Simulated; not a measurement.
# VF3: which magnetic order is lowest, part 3 of 3

Aim: find out whether VF3 carries moments, and which collinear order costs least.

Plane-wave spin-polarised DFT; first run at PBEsol with U = 3.2 eV on V d; each input names its own settings.

So far, largest site moment (μB): step 2 (order 1, typed as ferro ++) 1.53; step 3 (order 2, typed as antiferro +−) 1.51; step 4 (run 3 (antiferro q=(0,1/2,1/2) +−−+)) 1.53; step 5 (order 4, typed as antiferro q=(0,1/2,1/2) +−+−) 1.52.

In doubt: couplings from runs with rigid moments are approximate, which bears on exchange couplings and what follows from them.

**6. Start 5: antiferro q=(1/2,1/2,1/2) +−+−**

Level of this step: PBEsol with U = 3.2 eV on V d; plane-wave spin-polarised DFT, collinear, default PAW files, self-consistent single point.

A self-consistent run from these starting moments shows which magnetic state they lead to.

The shells start from the occupation matrices of the lowest run so far, in the hope that the orders share one orbital state.

This order needs a doubled cell of 16 atoms.

This run holds the same structure in another cell (a 5.382 → 10.764 Å, b 10.764 → 9.442 Å, α 28.7 → 31.8°, β 52.1 → 28.7°, γ 57.4 → 28.7°).

Input file input.yaml:

```yaml
crystal:
  lattice:
    - [5.168, 2.9837461912, 8.9586666666]
    - [0.0, 2.9837461912, 8.9586666666]
    - [2.584, -1.4918730956, 8.9586666666]
  atoms:
    - { symbol: V, position: [0.0, 0.0, 0.0], spin: 2.0 }
    - { symbol: V, position: [0.5, 0.0, 0.0], spin: -2.0 }
    - { symbol: V, position: [0.75, 0.5, 0.5], spin: 2.0 }
    - { symbol: V, position: [0.25, 0.5, 0.5], spin: -2.0 }
    - { symbol: F, position: [0.7751, 0.8499, 0.25] }
    - { symbol: F, position: [0.2751, 0.8499, 0.25] }
    - { symbol: F, position: [0.375, 0.6501, 0.8499] }
    - { symbol: F, position: [0.875, 0.6501, 0.8499] }
    - { symbol: F, position: [0.9749, 0.25, 0.6501] }
    - { symbol: F, position: [0.4749, 0.25, 0.6501] }
    - { symbol: F, position: [0.7249, 0.1501, 0.75] }
    - { symbol: F, position: [0.2249, 0.1501, 0.75] }
    - { symbol: F, position: [0.125, 0.3499, 0.1501] }
    - { symbol: F, position: [0.625, 0.3499, 0.1501] }
    - { symbol: F, position: [0.5251, 0.75, 0.3499] }
    - { symbol: F, position: [0.0251, 0.75, 0.3499] }
magnetization:
  spin_polarized: true
kpoints:
  mp_grid: { grid: [3, 6, 6] }
hamiltonian:
  xc: pbesol
  hubbard:
    occupation_matrices:
      a0_more:
        matrix:
          - [0.1356, 0.0069, 0.0775, -0.0652, 0.0637]
          - [0.0069, 0.5262, 0.0118, -0.3057, -0.2375]
          - [0.0775, 0.0118, 0.5421, -0.2337, 0.2991]
          - [-0.0652, -0.3057, -0.2337, 0.6388, 0.0167]
          - [0.0637, -0.2375, 0.2991, 0.0167, 0.6592]
      a0_less:
        matrix:
          - [0.087, 0.0015, -0.0008, 0.0012, -0.0015]
          - [0.0015, 0.1405, 0.002, 0.0366, 0.0325]
          - [-0.0008, 0.002, 0.1416, 0.0323, -0.0349]
          - [0.0012, 0.0366, 0.0323, 0.1004, 0.0002]
          - [-0.0015, 0.0325, -0.0349, 0.0002, 0.1028]
      a1_more:
        matrix:
          - [0.1356, 0.0705, -0.0328, 0.0878, -0.0246]
          - [0.0705, 0.5484, -0.001, 0.2991, -0.2375]
          - [-0.0328, -0.001, 0.5199, -0.2337, -0.3057]
          - [0.0878, 0.2991, -0.2337, 0.6396, 0.0172]
          - [-0.0246, -0.2375, -0.3057, 0.0172, 0.6584]
      a1_less:
        matrix:
          - [0.087, 0.0001, 0.0017, -0.0019, 0.0003]
          - [0.0001, 0.1431, 0.0005, -0.0353, 0.033]
          - [0.0017, 0.0005, 0.139, 0.0317, 0.0362]
          - [-0.0019, -0.0353, 0.0317, 0.102, 0.0011]
          - [0.0003, 0.033, 0.0362, 0.0011, 0.1011]
    sites:
      - { site: 0, l: d, u_eff: 3.2, starting_ns: [{ spin: up, occupation_matrix: a0_more }, { spin: down, occupation_matrix: a0_less }] }
      - { site: 1, l: d, u_eff: 3.2, starting_ns: [{ spin: up, occupation_matrix: a0_less }, { spin: down, occupation_matrix: a0_more }] }
      - { site: 2, l: d, u_eff: 3.2, starting_ns: [{ spin: up, occupation_matrix: a1_more }, { spin: down, occupation_matrix: a1_less }] }
      - { site: 3, l: d, u_eff: 3.2, starting_ns: [{ spin: up, occupation_matrix: a1_less }, { spin: down, occupation_matrix: a1_more }] }
    projectors: ortho-atomic
scf:
  occupations: { method: fermi_dirac, width: 0.02 }
  lower_state_search: "off"
checkpoint:
  write: ground.run
  compress: false
  write_wavefunctions: false
  write_every: 100000
```

Launch:

```console
$ dft run input.yaml --threads 4 --pin off --max-ram 8192MiB --backend cpu --events-out ev --progress --plain --runs-dir out
```

Numbers of over 12 decimals in the logs are rounded to 6 here.

Log:

```text
[...]
Crystal: 16 atoms, lattice volume = 207.214 Å³
Basis set: ecut = 420 eV, 4025 PW (Γ), FFT grids on a1−a3, a2−a3, a3
Bands: 88, of which v1, the nominal top of the filled ones, is band 68 counted from 1 (67 counted from 0)
Symmetry: 1 space group operations
k-points: 56 of 108 (time reversal used)
[...]
Free energy (F): -21151.286036 eV
[...]
Internal energy: -21151.286036 eV  (E = F + TS)
E sigma→0 (E₀):  -21151.286036 eV
Fermi energy:    5.154382 eV
[...]
--- Specified on-site occupations, and those of the state reported ---
  electrons in the specified blocks: 12.2966 specified, 12.2940 found
[...]
Occupation matrices written to <dir>
[key lines of the parts left out:]
SCF converged after 29 iterations
Magnetization: 0.0000 μB (68.0000 up, 68.0000 down)
```

It took 83 s on 4 threads of Arm Neoverse V1, shared host; peak memory 1.7 GiB; 5.5 min of CPU time.

The run ends antiferromagnetic, with moments up to 1.52 μB, 0.0899 meV an atom above the first run in free energy.

**7. Run 6 (antiferro q=(0,0,1/2) +−+−)**

The shells start from the occupation matrices of the lowest run so far, in the hope that the orders share one orbital state.

This order needs a doubled cell of 16 atoms.

This run holds the same structure in another cell (a 10.764 → 5.382 Å, b 9.442 → 5.382 Å, c 9.442 → 10.764 Å, α 31.8 → 57.4°, β 28.7 → 57.4°, γ 28.7 → 57.4°).

input.yaml, the sections that differ from step 6:

```yaml
crystal:
  lattice:
    - [2.584, 1.4918730956, 4.4793333333]
    - [-2.584, 1.4918730956, 4.4793333333]
    - [0.0, -5.9674923824, 8.9586666666]
  atoms:
    - { symbol: V, position: [0.0, 0.0, 0.0], spin: 2.0 }
    - { symbol: V, position: [0.0, 0.0, 0.5], spin: -2.0 }
    - { symbol: V, position: [0.5, 0.5, 0.25], spin: 2.0 }
    - { symbol: V, position: [0.5, 0.5, 0.75], spin: -2.0 }
    - { symbol: F, position: [0.6501, 0.8499, 0.125] }
    - { symbol: F, position: [0.6501, 0.8499, 0.625] }
    - { symbol: F, position: [0.25, 0.6501, 0.42495] }
    - { symbol: F, position: [0.25, 0.6501, 0.92495] }
    - { symbol: F, position: [0.8499, 0.25, 0.32505] }
    - { symbol: F, position: [0.8499, 0.25, 0.82505] }
    - { symbol: F, position: [0.3499, 0.1501, 0.375] }
    - { symbol: F, position: [0.3499, 0.1501, 0.875] }
    - { symbol: F, position: [0.75, 0.3499, 0.07505] }
    - { symbol: F, position: [0.75, 0.3499, 0.57505] }
    - { symbol: F, position: [0.1501, 0.75, 0.17495] }
    - { symbol: F, position: [0.1501, 0.75, 0.67495] }
kpoints:
  mp_grid: { grid: [6, 6, 3] }
# magnetization, hamiltonian, scf, checkpoint: as in step 6
```

Log:

```text
[...]
Crystal: 16 atoms, lattice volume = 207.214 Å³
Basis set: ecut = 420 eV, 4003 PW (Γ)
Bands: 88, of which v1, the nominal top of the filled ones, is band 68 counted from 1 (67 counted from 0)
Symmetry: 1 space group operations
k-points: 56 of 108 (time reversal used)
[...]
Starting moments: Σ|m| = 8 μB on 4 of 16 sites
[...]
Free energy (F): -21151.286635 eV
[...]
Internal energy: -21151.286635 eV  (E = F + TS)
E sigma→0 (E₀):  -21151.286635 eV
Fermi energy:    5.147051 eV
[...]
--- Specified on-site occupations, and those of the state reported ---
  electrons in the specified blocks: 12.2966 specified, 12.2939 found
[...]
Occupation matrices written to <dir>
[key lines of the parts left out:]
SCF converged after 28 iterations
Magnetization: 0.0000 μB (68.0000 up, 68.0000 down)
```

Run time: 89 s. Hardware: 4 threads; peak memory 1.7 GiB; 5.9 min of CPU time.

The run ends antiferromagnetic, with moments up to 1.52 μB, 0.0524 meV an atom above the first run in free energy.

**8. Run 7 (antiferro +−)**

The same order again, its shells started from the orbital state of the lowest run.

Input file input.yaml:

```yaml
crystal:
  lattice:
    - [2.584, 1.4918730956, 4.4793333333]
    - [-2.584, 1.4918730956, 4.4793333333]
    - [0.0, -2.9837461912, 4.4793333333]
  atoms:
    - { symbol: V, position: [0.0, 0.0, 0.0], spin: 2.0 }
    - { symbol: V, position: [0.5, 0.5, 0.5], spin: -2.0 }
    - { symbol: F, position: [0.6501, 0.8499, 0.25] }
    - { symbol: F, position: [0.25, 0.6501, 0.8499] }
    - { symbol: F, position: [0.8499, 0.25, 0.6501] }
    - { symbol: F, position: [0.3499, 0.1501, 0.75] }
    - { symbol: F, position: [0.75, 0.3499, 0.1501] }
    - { symbol: F, position: [0.1501, 0.75, 0.3499] }
magnetization:
  spin_polarized: true
kpoints:
  mp_grid: { grid: [6, 6, 6] }
hamiltonian:
  xc: pbesol
  hubbard:
    occupation_matrices:
      a0_more:
        matrix:
          - [0.1356, 0.0069, 0.0775, -0.0652, 0.0637]
          - [0.0069, 0.5262, 0.0118, -0.3057, -0.2375]
          - [0.0775, 0.0118, 0.5421, -0.2337, 0.2991]
          - [-0.0652, -0.3057, -0.2337, 0.6388, 0.0167]
          - [0.0637, -0.2375, 0.2991, 0.0167, 0.6592]
      a0_less:
        matrix:
          - [0.087, 0.0015, -0.0008, 0.0012, -0.0015]
          - [0.0015, 0.1405, 0.002, 0.0366, 0.0325]
          - [-0.0008, 0.002, 0.1416, 0.0323, -0.0349]
          - [0.0012, 0.0366, 0.0323, 0.1004, 0.0002]
          - [-0.0015, 0.0325, -0.0349, 0.0002, 0.1028]
      a1_more:
        matrix:
          - [0.1356, 0.0705, -0.0328, 0.0878, -0.0246]
          - [0.0705, 0.5484, -0.001, 0.2991, -0.2375]
          - [-0.0328, -0.001, 0.5199, -0.2337, -0.3057]
          - [0.0878, 0.2991, -0.2337, 0.6396, 0.0172]
          - [-0.0246, -0.2375, -0.3057, 0.0172, 0.6584]
      a1_less:
        matrix:
          - [0.087, 0.0001, 0.0017, -0.0019, 0.0003]
          - [0.0001, 0.1431, 0.0005, -0.0353, 0.033]
          - [0.0017, 0.0005, 0.139, 0.0317, 0.0362]
          - [-0.0019, -0.0353, 0.0317, 0.102, 0.0011]
          - [0.0003, 0.033, 0.0362, 0.0011, 0.1011]
    sites:
      - { site: 0, l: d, u_eff: 3.2, starting_ns: [{ spin: up, occupation_matrix: a0_more }, { spin: down, occupation_matrix: a0_less }] }
      - { site: 1, l: d, u_eff: 3.2, starting_ns: [{ spin: up, occupation_matrix: a1_less }, { spin: down, occupation_matrix: a1_more }] }
    projectors: ortho-atomic
scf:
  occupations: { method: fermi_dirac, width: 0.02 }
  lower_state_search: "off"
checkpoint:
  write: ground.run
  compress: false
  write_wavefunctions: false
  write_every: 100000
```

Log:

```text
[...]
Crystal: 8 atoms, lattice volume = 103.607 Å³
Basis set: ecut = 420 eV, 2001 PW (Γ)
Bands: 44, of which v1, the nominal top of the filled ones, is band 34 counted from 1 (33 counted from 0)
Symmetry: 2 space group operations
k-points: 112 of 216
[...]
Starting moments: Σ|m| = 4 μB on 2 of 8 sites
[...]
Free energy (F): -10575.644859 eV
[...]
Internal energy: -10575.644859 eV  (E = F + TS)
E sigma→0 (E₀):  -10575.644859 eV
Fermi energy:    5.114820 eV
[...]
--- Specified on-site occupations, and those of the state reported ---
  electrons in the specified blocks: 6.1483 specified, 6.1483 found
[...]
Occupation matrices written to <dir>
[key lines of the parts left out:]
SCF converged after 32 iterations
Magnetization: 0.0000 μB (34.0000 up, 34.0000 down)
```

Run time: 52 s. Hardware: 4 threads; peak memory 1.1 GiB.

The run ends antiferromagnetic, with moments up to 1.51 μB, 0.140 meV an atom below the first run in free energy.

It ends on the same state as the earlier run of this order.

**9. Order 8, typed as ferro ++**

An open shell under U can end in several orbital states, so this order is run again from the occupation matrices of the lowest run so far.

Changes to input.yaml since step 8:

```diff
@@ -7,3 +7,3 @@
     - { symbol: V, position: [0.0, 0.0, 0.0], spin: 2.0 }
-    - { symbol: V, position: [0.5, 0.5, 0.5], spin: -2.0 }
+    - { symbol: V, position: [0.5, 0.5, 0.5], spin: 2.0 }
     - { symbol: F, position: [0.6501, 0.8499, 0.25] }
@@ -52,3 +52,3 @@
       - { site: 0, l: d, u_eff: 3.2, starting_ns: [{ spin: up, occupation_matrix: a0_more }, { spin: down, occupation_matrix: a0_less }] }
-      - { site: 1, l: d, u_eff: 3.2, starting_ns: [{ spin: up, occupation_matrix: a1_less }, { spin: down, occupation_matrix: a1_more }] }
+      - { site: 1, l: d, u_eff: 3.2, starting_ns: [{ spin: up, occupation_matrix: a1_more }, { spin: down, occupation_matrix: a1_less }] }
     projectors: ortho-atomic
```

Log:

```text
[...]
Crystal: 8 atoms, lattice volume = 103.607 Å³
Basis set: ecut = 420 eV, 2001 PW (Γ)
Bands: 44, of which v1, the nominal top of the filled ones, is band 34 counted from 1 (33 counted from 0)
Symmetry: 2 space group operations
k-points: 112 of 216
[...]
Starting moments: Σ|m| = 4 μB on 2 of 8 sites
[...]
Free energy (F): -10575.643737 eV
[...]
Internal energy: -10575.643737 eV  (E = F + TS)
E sigma→0 (E₀):  -10575.643737 eV
Fermi energy:    5.146024 eV
[...]
--- Specified on-site occupations, and those of the state reported ---
  electrons in the specified blocks: 6.1483 specified, 6.1459 found
[...]
Occupation matrices written to <dir>
[key lines of the parts left out:]
SCF converged after 33 iterations
Magnetization: 4.0000 μB (36.0000 up, 32.0000 down)
```

Wall time 54 s (4 threads); peak memory 1 GiB; 3.5 min of CPU time.

The run ends ferromagnetic, with moments up to 1.53 μB.

It ends on the same state as the earlier run of this order.

**10. Ranking**

Lowest of the starts tried; no proof of the ground state. Ranking, by row:

| typed order | final state | order kept | energy over the lowest (meV an atom) | energy (meV a magnetic atom) | largest moment (μB) | net moment (μB a cell) | atoms |
| --- | --- | --- | --- | --- | --- | --- | --- |
| antiferro q=(0,1/2,1/2) +--+ | antiferromagnetic | yes | 0 | 0 | 1.526 | 0 | 16 |
| antiferro q=(0,1/2,1/2) +-+- | antiferromagnetic | yes | 0.048 | 0.193 | 1.517 | 0 | 16 |
| antiferro +- | antiferromagnetic | yes | 0.065 | 0.26 | 1.508 | 0 | 8 |
| ferro ++ | ferromagnetic | yes | 0.205 | 0.82 | 1.534 | 4 | 8 |
| antiferro q=(0,0,1/2) +-+- | antiferromagnetic | yes | 0.258 | 1.03 | 1.52 | 0 | 16 |
| antiferro q=(1/2,1/2,1/2) +-+- | antiferromagnetic | yes | 0.295 | 1.18 | 1.52 | 0 | 16 |

**11. Do the couplings give these energies?**

Couplings from a run on the lowest state (rigid moments), the nearest shells, then any above a tenth of the largest J:

| pair | distance (Å) | mean J (meV) | range within the shell (meV) |
| --- | --- | --- | --- |
| V–V | 3.73 | -0.0111 | 0.80 |
| V–V | 5.17 | -0.0220 | 0.011 |
| V–V | 5.38 | -0.0084 | 0.0087 |
| V–V | 6.37 | 8.3e-5 | 0 |
| V–V | 6.72 | -0.00131 | 0 |
| V–V | 7.46 | 0.00594 | 0.016 |
| V–V | 8.21 | 3.0e-4 | 0 |
| V–V | 8.48 | 4.8e-4 | 0 |

With E = −Σ J e·e over ordered pairs, summed pair by pair out to 10.76 Å, the orders cost (meV a magnetic atom):

| typed order | self-consistent | from the couplings |
| --- | --- | --- |
| antiferro q=(0,1/2,1/2) +--+ | 0.0 | 0.0 |
| antiferro q=(0,1/2,1/2) +-+- | 0.2 | 4.2 |
| antiferro +- | 0.3 | 2.3 |
| ferro ++ | 0.8 | 2.5 |
| antiferro q=(0,0,1/2) +-+- | 1.0 | 2.3 |
| antiferro q=(1/2,1/2,1/2) +-+- | 1.2 | 2.4 |

**12. Results**

| Item | Value |
| --- | --- |
| lowest state found | antiferromagnetic (typed antiferro q=(0,1/2,1/2) +−−+) |
| largest site moment in that state | 1.53 μB |
| net moment a cell in that state | 0 μB |
| next state | antiferromagnetic, 0.193 meV a magnetic atom higher |

**Reading.** Of the runs that finished, the antiferromagnetic state from the start «antiferro q=(0,1/2,1/2) +−−+» lies lowest, with moments up to 1.53 μB, 0.19 meV a magnetic atom below the next, another antiferromagnetic state. The two lowest states lie so close that the mesh, the functional or spin–orbit coupling could swap them. The moments on V change by no more than 2 % between the orders, so they keep their size. The couplings rank the orders otherwise than the self-consistent runs; why was not tested.

What this leaves open: Only 6 distinct collinear end states were compared; further patterns, canted and longer-period orders are not in the ranking. The cell is a database entry; whether it is the phase that this substance takes at low temperature was not checked, so the results belong to this structure alone. The program's own search for lower states was off in the run that this rests on.

[Logs and program files are shortened in this print: banners, set-up blocks, solver, clock and traceback lines can be left out without a mark of their own.]

[Logs are printed without paths, hosts, clocks, repeated set-up lines and the standing remarks that a program may print on its own settings, such as how far it seeks lower states.]

[Hosts, paths, dates, database ids (printed as entryN), source tags and the programs' standing remarks are cut or masked in the printed files.]

[Where a cell is said to come from a database of computed structures, the database is the Materials Project.]
